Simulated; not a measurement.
## Charge state +1 of O_C in SiC (F-43m)

One charge state (+1) of a substitutional impurity in SiC (F-43m), run in a cell of 54 host atoms with 1 C taken out and 1 O put in.

Program: an electronic-structure code. Level of theory: plane-wave PAW DFT, r2SCAN; relaxation and single points of a defect supercell at fixed charge in a uniform background. Results are calculated unless marked as measured.

## (1) Set-up

The cell holds 54 atoms: 27 Si, 26 C and 1 O. Cell: a = 9.242 Å, b = 9.242 Å, c = 9.242 Å, α = 60.0°, β = 60.0°, γ = 60.0°. It derives from SiC (space group F-43m). Nearest the centre at fractional (0.417, 0.417, 0.417): O28 at 0.00 Å, Si29 at 1.89 Å, Si33 at 1.89 Å, Si45 at 1.89 Å, Si27 at 1.89 Å, C46 at 3.08 Å, C34 at 3.08 Å, C16 at 3.08 Å. The cell carries charge +1.

The host's dielectric constants go in as inputs: 7.06 for the electrons alone, 10.43 with the ions, computed on the host (DFPT, PBEsol, on the r2SCAN cell), and a cell off the functional's own equilibrium shifts the ionic part.

The cell's shortest repeat is 9.2 Å.

The run is spin-polarised, with the moment locked to 1 μB.

## (2) Relaxation, r2SCAN

Each atom starts 0.05 Å or so off its site in a random direction: a symmetric start keeps its symmetry, and would miss off-centre moves and Jahn–Teller distortions. Forces are taken on a 2×2×2 shifted mesh. The cell holds 1 electron fewer than the neutral one, with a uniform background that keeps it neutral on the whole. The electron count is odd, so at least one spin is unpaired; this run locks the moment at 1 μB.

File qp1_M1.relax/input.yaml:

```yaml
crystal:
  lattice:
    - [0.0, 6.53488873, 6.53488873]
    - [6.53488873, 0.0, 6.53488873]
    - [6.53488873, 6.53488873, 0.0]
  atoms:
    - { symbol: Si, position: [0.0, 0.0, 0.0] }
    - { symbol: C, position: [0.08333333, 0.08333333, 0.08333333] }
    - { symbol: Si, position: [0.0, 0.0, 0.33333333] }
    - { symbol: C, position: [0.08333333, 0.08333333, 0.41666667] }
    - { symbol: Si, position: [0.0, 0.0, 0.66666667] }
    - { symbol: C, position: [0.08333333, 0.08333333, 0.75] }
    - { symbol: Si, position: [0.0, 0.33333333, 0.0] }
    - { symbol: C, position: [0.08333333, 0.41666667, 0.08333333] }
    - { symbol: Si, position: [0.0, 0.33333333, 0.33333333] }
    - { symbol: C, position: [0.08333333, 0.41666667, 0.41666667] }
    - { symbol: Si, position: [0.0, 0.33333333, 0.66666667] }
    - { symbol: C, position: [0.08333333, 0.41666667, 0.75] }
    - { symbol: Si, position: [0.0, 0.66666667, 0.0] }
    - { symbol: C, position: [0.08333333, 0.75, 0.08333333] }
    - { symbol: Si, position: [0.0, 0.66666667, 0.33333333] }
    - { symbol: C, position: [0.08333333, 0.75, 0.41666667] }
    - { symbol: Si, position: [0.0, 0.66666667, 0.66666667] }
    - { symbol: C, position: [0.08333333, 0.75, 0.75] }
    - { symbol: Si, position: [0.33333333, 0.0, 0.0] }
    - { symbol: C, position: [0.41666667, 0.08333333, 0.08333333] }
    - { symbol: Si, position: [0.33333333, 0.0, 0.33333333] }
    - { symbol: C, position: [0.41666667, 0.08333333, 0.41666667] }
    - { symbol: Si, position: [0.33333333, 0.0, 0.66666667] }
    - { symbol: C, position: [0.41666667, 0.08333333, 0.75] }
    - { symbol: Si, position: [0.33333333, 0.33333333, 0.0] }
    - { symbol: C, position: [0.41666667, 0.41666667, 0.08333333] }
    - { symbol: Si, position: [0.33333333, 0.33333333, 0.33333333] }
    - { symbol: O, position: [0.41666667, 0.41666667, 0.41666667] }
    - { symbol: Si, position: [0.33333333, 0.33333333, 0.66666667] }
    - { symbol: C, position: [0.41666667, 0.41666667, 0.75] }
    - { symbol: Si, position: [0.33333333, 0.66666667, 0.0] }
    - { symbol: C, position: [0.41666667, 0.75, 0.08333333] }
    - { symbol: Si, position: [0.33333333, 0.66666667, 0.33333333] }
    - { symbol: C, position: [0.41666667, 0.75, 0.41666667] }
    - { symbol: Si, position: [0.33333333, 0.66666667, 0.66666667] }
    - { symbol: C, position: [0.41666667, 0.75, 0.75] }
    - { symbol: Si, position: [0.66666667, 0.0, 0.0] }
    - { symbol: C, position: [0.75, 0.08333333, 0.08333333] }
    - { symbol: Si, position: [0.66666667, 0.0, 0.33333333] }
    - { symbol: C, position: [0.75, 0.08333333, 0.41666667] }
    - { symbol: Si, position: [0.66666667, 0.0, 0.66666667] }
    - { symbol: C, position: [0.75, 0.08333333, 0.75] }
    - { symbol: Si, position: [0.66666667, 0.33333333, 0.0] }
    - { symbol: C, position: [0.75, 0.41666667, 0.08333333] }
    - { symbol: Si, position: [0.66666667, 0.33333333, 0.33333333] }
    - { symbol: C, position: [0.75, 0.41666667, 0.41666667] }
    - { symbol: Si, position: [0.66666667, 0.33333333, 0.66666667] }
    - { symbol: C, position: [0.75, 0.41666667, 0.75] }
    - { symbol: Si, position: [0.66666667, 0.66666667, 0.0] }
    - { symbol: C, position: [0.75, 0.75, 0.08333333] }
    - { symbol: Si, position: [0.66666667, 0.66666667, 0.33333333] }
    - { symbol: C, position: [0.75, 0.75, 0.41666667] }
    - { symbol: Si, position: [0.66666667, 0.66666667, 0.66666667] }
    - { symbol: C, position: [0.75, 0.75, 0.75] }
  host:
    repeats: [3, 3, 3]
    atoms:
      - { symbol: Si, position: [0.0, 0.0, 0.0] }
      - { symbol: C, position: [0.25, 0.25, 0.25] }
total_charge: 1
basis:
  ecutwfc: 500
  xc_grid: 2
hamiltonian:
  xc: r2scan
  pseudopotentials: { kind: paw, paw: { folder: soft_1 } }
kpoints:
  mp_grid: { grid: [2, 2, 2], shift: [0.5, 0.5, 0.5] }
magnetization:
  spin_polarized: true
  initial_magnetization: 1
  spin_locking: { lock_magnetization: hard }
scf:
  occupations: { method: fixed }
  max_iter: 60
output:
  forces: true
  charged_corrections:
    epsilon: 7.06
    static_epsilon: 10.43
    defect_position: [0.416667, 0.416667, 0.416667]
relax:
  f_tol: 0.02
  max_steps: 80
  random_displacement: { amplitude: 0.05, seed: 6037 }
checkpoint:
  write: "../qp1_M1.relax.run"
  compress: false
  write_wavefunctions: true
  write_every: 100000
```

On the command line:

```bash
dft run input.yaml --threads 4 --pin off --max-ram 7536MiB --backend cpu --events-out ev --progress --plain --runs-dir out
```

Numbers of over 12 decimals in the logs are rounded to 6 here.

Log:

```text
[... repeated set-up lines and file paths are left out, and long positions are rounded to six places ...]
Warning: This run holds its total moment fixed (magnetization.spin_locking.lock_magnetization: hard) and mixes its density by anderson or broyden (scf.mixing.algorithm, typed or taken by auto). [...]
Engine: dft, aarch64-unknown-linux-gnu
Pseudopotentials: kind: paw
Pseudopotential: Si, paw, valence charge 4, recommended cutoff 500 eV (meta_gga), soft_1/Si.paw
Pseudopotential: C, paw, valence charge 4, recommended cutoff 500 eV (meta_gga), soft_1/C.paw
Pseudopotential: O, paw, valence charge 6, recommended cutoff 500 eV (meta_gga), soft_1/O.paw
Functional definition: r2SCAN
  parameter k0 = 0.174
  parameter k1 = 0.065
  parameter a1 = 4.9479
  exchange = r2scan_x(k0 = k0, k1 = k1, a1 = a1)
  correlation = r2scan_c
Crystal: 54 atoms, lattice volume = 558.142 Å³
Basis set: ecut = 500 eV, 14163 PW (Γ), exchange–correlation on 144×144×144 points (8 copies of the dense FFT grid, shifted against one another)
Bands: 163, of which v1, the nominal top of the filled ones, is band 109 counted from 1 (108 counted from 0)
Symmetry: 1 space group operations
k-points: 4 of 8 (time reversal used)
Non-local potential: Si, projectors of the file, l = 0: 2, l = 1: 2, l = 2: 1
Non-local potential: C, projectors of the file, l = 0: 2, l = 1: 2, l = 2: 1
Non-local potential: O, projectors of the file, l = 0: 2, l = 1: 2, l = 2: 1
PAW form: soft (Blöchl's): semilocal exchange-correlation on the pseudo side does not see the compensation charge
PAW frozen core: Si, regenerated for the run's functional (the file was generated under x = pbe(κ = 0.804, μ = 0.219515), c = pbe(β = 0.066725))
PAW frozen core: C, regenerated for the run's functional (the file was generated under x = pbe(κ = 0.804, μ = 0.219515), c = pbe(β = 0.066725))
PAW frozen core: O, regenerated for the run's functional (the file was generated under x = pbe(κ = 0.804, μ = 0.219515), c = pbe(β = 0.066725))
PAW one-centre angular grid: Si, 302 points (default); XC on 160 Gauss nodes
PAW one-centre angular grid: C, 302 points (default); XC on 219 of its mesh's 2255 points in the sphere
PAW one-centre angular grid: O, 302 points (default); XC on 160 Gauss nodes
Initial density: superposition of atomic densities (chi_scale 0.1, normalization cell, long waves kept (reshape's long-wave potential 0.47 eV rms))
Starting moments: Σ|m| = 1 μB on 54 of 54 sites
Initial wavefunctions: pseudopotential atomic-orbital guess
Functional: x = r2scan, c = r2scan; τ floored in thin density (d = 2e-4 eV/Å³)
SCF iter   1: F=—  HF=-24438.832648 eV  |F-HF|=—  |Δ(HF+E_count)|=         —  Δρ=7.71e-2 (↑7.60e-2 ↓7.71e-2)  dr2=1.89e2  dr2_τ=3.92e0  dr2_m=4.55e-3  M=1.000 μB ∫|m|=1.000 μB  β_m=1.20  ethr=3.10e-3  ⟨swp⟩=5.0  Hψ=4532  notcnv=0  defer=416
preconditioner: auto → Resta (q_TF=auto, 2.331 Å⁻¹)  ε∞=3.8  [insulator: Δε(μ)=0.085 eV  Ē_g=13.758 eV  n_scr=112 (ndim 8)  ℏωp=23.2 eV  f_vac=0.000  ε∞_Penn≈3.8]
spin=Collinear: Resta preconditioning applied to the charge; magnetization (m = ρ↑ − ρ↓) channel mixes plain (no charge-response kernel on spin).
SCF iter   2: F=—  HF=-24401.854512 eV  |F-HF|=—  |Δ(HF+E_count)|=    3.70e1  Δρ=4.33e-2 (↑4.31e-2 ↓4.33e-2)  dr2=6.04e1  dr2_τ=2.48e-1  dr2_m=7.30e-4  M=1.000 μB ∫|m|=1.020 μB  β_m=1.20  ethr=3.10e-3  ⟨swp⟩=3.0  Hψ=2711  notcnv=0  defer=409  κ⁻¹=1.0e0(r=1)
SCF iter   3: F=—  HF=-24389.241263 eV  |F-HF|=—  |Δ(HF+E_count)|=    1.26e1  Δρ=1.75e-2 (↑1.75e-2 ↓1.74e-2)  dr2=5.62e0  dr2_τ=3.22e-2  dr2_m=1.08e-3  M=1.000 μB ∫|m|=1.057 μB  β_m=1.20  ethr=3.10e-3  ⟨swp⟩=4.1  Hψ=2431  notcnv=0  defer=416  κ⁻¹=6.8e-2(r=2)
SCF iter   4: F=—  HF=-24389.442010 eV  |F-HF|=—  |Δ(HF+E_count)|=   2.01e-1  Δρ=1.12e-2 (↑1.12e-2 ↓1.12e-2)  dr2=1.68e0  dr2_τ=9.02e-3  dr2_m=7.00e-5  M=1.000 μB ∫|m|=1.071 μB  β_m=1.20  ethr=2.59e-3  ⟨swp⟩=3.4  Hψ=2206  notcnv=0  defer=417  κ⁻¹=4.9e-3(r=3)
SCF iter   5: F=—  HF=-24389.599816 eV  |F-HF|=—  |Δ(HF+E_count)|=   1.58e-1  Δρ=3.03e-3 (↑3.03e-3 ↓2.98e-3)  dr2=1.58e-1  dr2_τ=1.15e-3  dr2_m=2.18e-4  M=1.000 μB ∫|m|=1.080 μB  β_m=1.20  ethr=7.74e-4  ⟨swp⟩=2.0  Hψ=1802  notcnv=0  defer=416  κ⁻¹=5.8e-4(r=4)
SCF iter   6: F=—  HF=-24389.618866 eV  |F-HF|=—  |Δ(HF+E_count)|=   1.91e-2  Δρ=9.93e-4 (↑9.72e-4 ↓9.93e-4)  dr2=1.67e-2  dr2_τ=1.27e-4  dr2_m=6.08e-5  M=1.000 μB ∫|m|=1.073 μB  β_m=1.20  ethr=7.27e-5  ⟨swp⟩=3.1  Hψ=1707  notcnv=0  defer=420  κ⁻¹=1.7e-4(r=5)
SCF iter   7: F=—  HF=-24389.619136 eV  |F-HF|=—  |Δ(HF+E_count)|=   2.70e-4  Δρ=5.92e-4 (↑5.92e-4 ↓5.89e-4)  dr2=5.52e-3  dr2_τ=3.42e-5  dr2_m=4.42e-6  M=1.000 μB ∫|m|=1.070 μB  β_m=1.20  ethr=7.69e-6  ⟨swp⟩=3.0  Hψ=1811  notcnv=0  defer=420  κ⁻¹=8.3e-6(r=6)
SCF iter   8: F=—  HF=-24389.620232 eV  |F-HF|=—  |Δ(HF+E_count)|=   1.10e-3  Δρ=1.89e-4 (↑1.87e-4 ↓1.89e-4)  dr2=4.26e-4  dr2_τ=4.99e-6  dr2_m=1.00e-5  M=1.000 μB ∫|m|=1.071 μB  β_m=1.20  ethr=2.54e-6  ⟨swp⟩=2.9  Hψ=1981  notcnv=0  defer=420  κ⁻¹=2.5e-6(r=7)
SCF iter   9: F=—  HF=-24389.620509 eV  |F-HF|=—  |Δ(HF+E_count)|=   2.77e-4  Δρ=6.28e-5 (↑6.28e-5 ↓6.06e-5)  dr2=1.07e-4  dr2_τ=3.58e-7  dr2_m=1.01e-6  M=1.000 μB ∫|m|=1.071 μB  β_m=1.20  ethr=1.96e-7  ⟨swp⟩=2.1  Hψ=1659  notcnv=0  defer=420  κ⁻¹=5.1e-7(r=8)
SCF iter  10: F=—  HF=-24389.620506 eV  |F-HF|=—  |Δ(HF+E_count)|=   3.26e-6  Δρ=3.01e-5 (↑3.00e-5 ↓3.01e-5)  dr2=1.80e-5  dr2_τ=8.46e-8  dr2_m=1.97e-7  M=1.000 μB ∫|m|=1.071 μB  β_m=1.20  ethr=4.93e-8  ⟨swp⟩=2.0  Hψ=1537  notcnv=0  defer=420  κ⁻¹=3.3e-7(r=8)
SCF iter  11: F=—  HF=-24389.620508 eV  |F-HF|=—  |Δ(HF+E_count)|=   2.70e-6  Δρ=1.26e-5 (↑1.24e-5 ↓1.26e-5)  dr2=2.52e-6  dr2_τ=1.25e-8  dr2_m=2.25e-8  M=1.000 μB ∫|m|=1.071 μB  β_m=1.20  ethr=4.61e-9  ⟨swp⟩=4.5  Hψ=3720  notcnv=0  κ⁻¹=5.4e-7(r=8)
SCF iter  12: F=-24389.620509 eV  HF=-24389.620509 eV  |F-HF|=1.47e-7  |Δ(HF+E_count)|=   6.35e-7  Δρ=6.60e-6 (↑6.40e-6 ↓6.60e-6)  dr2=7.11e-7  dr2_τ=3.45e-9  dr2_m=5.27e-9  M=1.000 μB ∫|m|=1.071 μB  ethr=1.16e-9  ⟨swp⟩=3.4  Hψ=2910  notcnv=0
SCF 1 converged in 12 iterations: F = -24389.620509 eV  dr2 = 7.11e-7
  greatest PAW one-centre occupation: 0.891 electrons in one spin orbital (limit 2), on the O atom at site 27 (counted from 0), in its partial waves of l = 0
relax step   1: F+E_penalty+E_count = -24389.62050913 eV  Δ(F+E_penalty+E_count) = +0.000e0 eV  max|allowed force component| = 2.460e0 eV/Å  Δτ_max = 0.0000 Å  (12 SCF iters, dr2 threshold 1.00e-5 eV, accepted)
[... the SCF cycles and remarks between the steps are left out from here to the last step ...]
[...]
SCF iter   1: F=—  HF=-24392.012347 eV  |F-HF|=—  |Δ(HF+E_count)|=         —  Δρ=1.17e-4 (↑1.13e-4 ↓1.17e-4)  dr2=4.13e-4  dr2_τ=1.06e-4  dr2_m=3.79e-7  M=1.000 μB ∫|m|=1.087 μB  β_m=1.20  ethr=3.25e-6  ⟨swp⟩=5.0  Hψ=2605  notcnv=0  defer=420
SCF iter   2: F=—  HF=-24392.012342 eV  |F-HF|=—  |Δ(HF+E_count)|=   4.37e-6  Δρ=8.28e-5 (↑8.21e-5 ↓8.28e-5)  dr2=1.88e-4  dr2_τ=2.99e-7  dr2_m=1.55e-8  M=1.000 μB ∫|m|=1.087 μB  β_m=1.20  ethr=1.90e-7  ⟨swp⟩=2.1  Hψ=1953  notcnv=0  defer=419  κ⁻¹=1.0e0(r=1)
SCF iter   3: F=—  HF=-24392.012301 eV  |F-HF|=—  |Δ(HF+E_count)|=   4.18e-5  Δρ=4.06e-5 (↑4.06e-5 ↓4.04e-5)  dr2=3.60e-5  dr2_τ=1.09e-7  dr2_m=6.44e-9  M=1.000 μB ∫|m|=1.087 μB  β_m=1.20  ethr=8.67e-8  ⟨swp⟩=2.4  Hψ=1422  notcnv=0  defer=400  κ⁻¹=2.2e-1(r=2)
SCF iter   4: F=—  HF=-24392.012075 eV  |F-HF|=—  |Δ(HF+E_count)|=   2.26e-4  Δρ=1.60e-5 (↑1.60e-5 ↓1.59e-5)  dr2=5.23e-6  dr2_τ=2.31e-8  dr2_m=5.33e-10  M=1.000 μB ∫|m|=1.087 μB  β_m=1.20  ethr=1.66e-8  ⟨swp⟩=2.0  Hψ=1505  notcnv=0  defer=394  κ⁻¹=6.8e-3(r=3)
SCF iter   5: F=—  HF=-24392.012075 eV  |F-HF|=—  |Δ(HF+E_count)|=   4.43e-7  Δρ=6.06e-6 (↑6.04e-6 ↓6.06e-6)  dr2=6.71e-7  dr2_τ=3.40e-9  dr2_m=9.16e-10  M=1.000 μB ∫|m|=1.087 μB  β_m=1.20  ethr=2.41e-9  ⟨swp⟩=2.0  Hψ=1779  notcnv=0  defer=394  κ⁻¹=7.1e-4(r=4)
SCF iter   6: F=—  HF=-24392.012075 eV  |F-HF|=—  |Δ(HF+E_count)|=   1.78e-7  Δρ=2.54e-6 (↑2.36e-6 ↓2.54e-6)  dr2=1.06e-7  dr2_τ=6.81e-10  dr2_m=7.19e-10  M=1.000 μB ∫|m|=1.087 μB  β_m=1.20  ethr=3.09e-10  ⟨swp⟩=2.0  Hψ=1697  notcnv=0  defer=394  κ⁻¹=2.2e-4(r=5)
SCF iter   7: F=-24392.012075 eV  HF=-24392.012075 eV  |F-HF|=4.87e-9  |Δ(HF+E_count)|=   2.11e-8  Δρ=1.23e-6 (↑1.23e-6 ↓1.23e-6)  dr2=2.59e-8  dr2_τ=1.84e-10  dr2_m=3.63e-11  M=1.000 μB ∫|m|=1.087 μB  ethr=4.61e-11  ⟨swp⟩=4.0  Hψ=3398  notcnv=0
SCF 5 converged in 7 iterations: F = -24392.012075 eV  dr2 = 2.59e-8
relax step   5: F+E_penalty+E_count = -24392.01207537 eV  Δ(F+E_penalty+E_count) = -5.055e-4 eV  max|allowed force component| = 7.893e-3 eV/Å  Δτ_max = 0.0032 Å  (7 SCF iters, accepted)
NSCF: frozen V_eff on 4 k-points
the band table was solved once a step of the walk had ended and its energy, with any forces and stress, was formed, with the checks that follow a solve (7743 applications of the Hamiltonian). They found nothing against the state; [...]
iter 1 solved again at ethr=1.20e-11 eV; its pass at ethr=3.10e-3 eV (dr2=2.60e-8 eV) is discarded
SCF iter   1: F=—  HF=-24392.012075 eV  |F-HF|=—  |Δ(HF+E_count)|=         —  Δρ=1.23e-6 (↑1.23e-6 ↓1.23e-6)  dr2=2.59e-8  dr2_τ=1.84e-10  dr2_m=3.62e-11  M=1.000 μB ∫|m|=1.087 μB  β_m=1.20  ethr=1.20e-11  ⟨swp⟩=1.0  Hψ=3640  notcnv=0
SCF iter   2: F=-24392.012075 eV  HF=-24392.012075 eV  |F-HF|=4.89e-9  |Δ(HF+E_count)|=   3.41e-9  Δρ=8.89e-7 (↑8.89e-7 ↓8.87e-7)  dr2=1.30e-8  dr2_τ=8.12e-11  dr2_m=1.27e-12  M=1.000 μB ∫|m|=1.087 μB  ethr=1.20e-11  ⟨swp⟩=3.0  Hψ=2645  notcnv=0
SCF 6 converged in 2 iterations: F = -24392.012075 eV  dr2 = 1.30e-8
NSCF: frozen V_eff on 4 k-points
the band table was solved once a step of the walk had ended and its energy, with any forces and stress, was formed, with the checks that follow a solve (4857 applications of the Hamiltonian). They found nothing against the state; [...]
SCF converged after 2 iterations
Stability not checked: this state was not tested for a lower state beside it, because the mixer in use, unlike msr1, does not test its closes by its own steps (another_mixer; see scf.mixing.algorithm and scf.lower_state_search)
Magnetization: 1.0000 μB (109.0000 up, 108.0000 down)
Absolute magnetization: 1.0903 μB (∫|ρ↑−ρ↓|, with the PAW one-centre terms)
Spin contamination: 0.0015 ħ² per cell (⟨S²⟩ above its minimum at these occupations)
Per-site moments (μB) at R_I (Å): [(0.00219685, 0.777356), (0.00205954, 0.775904), (0.00513221, 0.775971), [... 51 left out ...]
Free energy (F): -24392.012075 eV
Harris-Foulkes:  -24392.012075 eV  (|F-HF|=4.89e-9)
Internal energy: -24392.012075 eV  (E = F + TS)
E sigma→0 (E₀):  -24392.012075 eV
Fermi energy:    11.277894 (↑ 11.277894, ↓ 9.208630) eV
--- Per-component energies (eV) ---
  E_band       = 659.031615
  E_kinetic    = 3673.875990
  E_local      = -2853.425644  (includes V_loc(G=0)·N_el)
  E_nonlocal   = 1211.065184
  E_hartree    = 984.001740
  E_xc         = -2751.143228
  E_vxc        = -3202.967869  (∫ρ·V_xc dr)
  E_paw        = -16799.141868  (= ΣΔE_a)
  E_vpaw       = -288.303867  (= ΣTr[D̂ρ^β])
  E_aug_tail   = 0.000645  (compensation charges beyond the density's cutoff)
  E_vtau       = 150.783812  (kinetic-family band-sum trace: ∫τ·v_τ [+ j·A + Jᵃ·Aᵃ] dr)
  E_ewald      = -7854.505139
  E_core_change = -2.739756  (= ΣΔE_core)
  E_smearing   = -0.000000  (= −TS)
  E_closure    = 0.000000  (closes the sum)
  E_deformation_potential = 18.035865  (in the stress; not in F)
  Σ components = -24392.012075   (vs F -24392.012075, Δ=0.00e0)
--- Forces (eV/Å), atoms counted from 1 ---
  atom   1  Si     0.00522733    -0.00026302    -0.00187175
  atom   2  C      0.00224735    -0.00153521     0.00034010
  [... 9 atoms left out ...]
  atom  12  C      0.00044761     0.00097871    -0.00066409
  [... 3 atoms left out ...]
  atom  16  C      0.00077624     0.00304363    -0.00080864
  [... 10 atoms left out ...]
  atom  27  Si    -0.00031054    -0.00237679     0.00073537
  atom  28  O     -0.00558947     0.00073129     0.00423065
  atom  29  Si     0.00507811     0.00014477     0.00151009
  atom  30  C      0.00092159     0.00227139     0.00335968
  [... 2 atoms left out ...]
  atom  33  Si     0.00365720     0.00418996    -0.00017794
  atom  34  C      0.00267032    -0.00089090     0.00279073
  [... 10 atoms left out ...]
  atom  45  Si     0.00003844    -0.00137924    -0.00398560
  atom  46  C      0.00389453     0.00195296     0.00335435
  [... 8 atoms left out ...]
  max |Σ_I F_I| component: 2.95e-3 eV/Å
--- Charged-cell corrections in eV (Makov–Payne, q = +1.000 e, ε = 10.430) ---
  F (periodic)     = -24392.012075  (uncorrected; the corrections below are reported, never added to it)
  E_corr1          = +0.242156  (monopole, q²α_M/2εL)
  F Makov-Payne    = -24391.769919  (F + E_corr1; no measured alignment; for a localised charge, not one spread in a band: unchecked)
  no potential alignment in this run, which stands beside a crystal: run the host's input off dft write-host-input, and read the two finished runs by dft place-levels (neither reads a slab, a wire or a sheet, whose cell leaves a vacuum)
--- Band table (eV; the first three rows and the last of 8) ---
  k-point 0 ↑: bands = ["-12.5299", "-6.5737", "-5.5401", "-4.9512", [... 155 left out ...] "17.8621", "18.1165", "18.1317", "18.1324"]
  k-point 1 ↑: bands = ["-12.5298", "-6.2380", "-5.8776", "-5.5082", [... 155 left out ...] "17.8984", "17.9570", "18.0020", "18.1046"]
  [... further k-points left out ...]
--- Relaxed structure (5 steps of the walk, 5 accepted, 0 SCFs on fresh bases) ---
  F+E_penalty+E_count = -24392.01207537 eV   max|allowed force component| = 7.893e-3 eV/Å
  atoms:
    - { symbol: Si, position: [0.000452, -0.000368, -0.000625] }
    - { symbol: C, position: [0.083868, 0.083052, 0.082804] }
    [... 9 atoms left out ...]
    - { symbol: C, position: [0.084323, 0.417206, 0.747896] }
    [... 3 atoms left out ...]
    - { symbol: C, position: [0.084287, 0.748176, 0.416950] }
    [... 10 atoms left out ...]
    - { symbol: Si, position: [0.328873, 0.328079, 0.327874] }
    - { symbol: O, position: [0.416809, 0.416269, 0.416198] }
    - { symbol: Si, position: [0.328441, 0.327646, 0.682451] }
    - { symbol: C, position: [0.418007, 0.417210, 0.747834] }
    [... 2 atoms left out ...]
    - { symbol: Si, position: [0.328375, 0.682828, 0.327370] }
    - { symbol: C, position: [0.418012, 0.748079, 0.416973] }
    [... 10 atoms left out ...]
    - { symbol: Si, position: [0.683758, 0.327571, 0.327331] }
    - { symbol: C, position: [0.748910, 0.417205, 0.416966] }
    [... 8 atoms left out ...]
```

Elapsed: 4.5 min, on 4 threads of Arm Neoverse V2, shared host; peak memory 3.1 GiB.

Relaxation path:

```
step  energy less that of the first step (eV)  largest force component (eV/Å)
   1                                   0.0000                          2.4598
   2                                  -1.7860                          1.3072
   3                                  -2.3911                          0.0463
   4                                  -2.3911                          0.0465
   5                                  -2.3916                          0.0079
```

The atoms that moved most (Å, from the sites as typed, ahead of the random displacement, the mean shift of all atoms taken out):

```
atom      dx      dy      dz  length
Si45  -0.073   0.071   0.071   0.124
Si33   0.070  -0.073   0.070   0.123
Si29   0.070   0.070  -0.072   0.122
Si27  -0.066  -0.066  -0.067   0.115
 C26   0.008   0.008   0.008   0.014
 C10   0.008   0.008   0.008   0.014
 C22   0.008   0.008   0.008   0.014
 C34  -0.007   0.009  -0.007   0.013
```

The largest force component ends at 0.0079 eV/Å, within the tolerance of 0.02 eV/Å. The energy fell by 2.39 eV, counted from the randomly displaced start.

Neighbours of O28 at the end:

```
atom  distance (Å)
Si27         1.995
Si29         2.009
Si33         2.011
Si45         2.014
 C10         3.063
 C22         3.065
 C26         3.065
 C12         3.069
 C16         3.070
 C24         3.070
 C32         3.072
 C40         3.072
 C44         3.073
 C30         3.075
 C34         3.076
 C46         3.077
```

[end of part 1 of 2]

[Logs are printed without paths, hosts, clocks, repeated set-up lines and the standing remarks that a program may print on its own settings, such as how far it seeks lower states.]

[Hosts, paths, dates, database ids (printed as entryN), source tags and the programs' standing remarks are cut or masked in the printed files.]

[A defect's name tells the site on which it was built; relaxed atoms can leave that site.]

[For some hosts the program warned that the k-mesh of the response run may be too coarse for force constants and the static dielectric constant; such warnings are not shown here.]
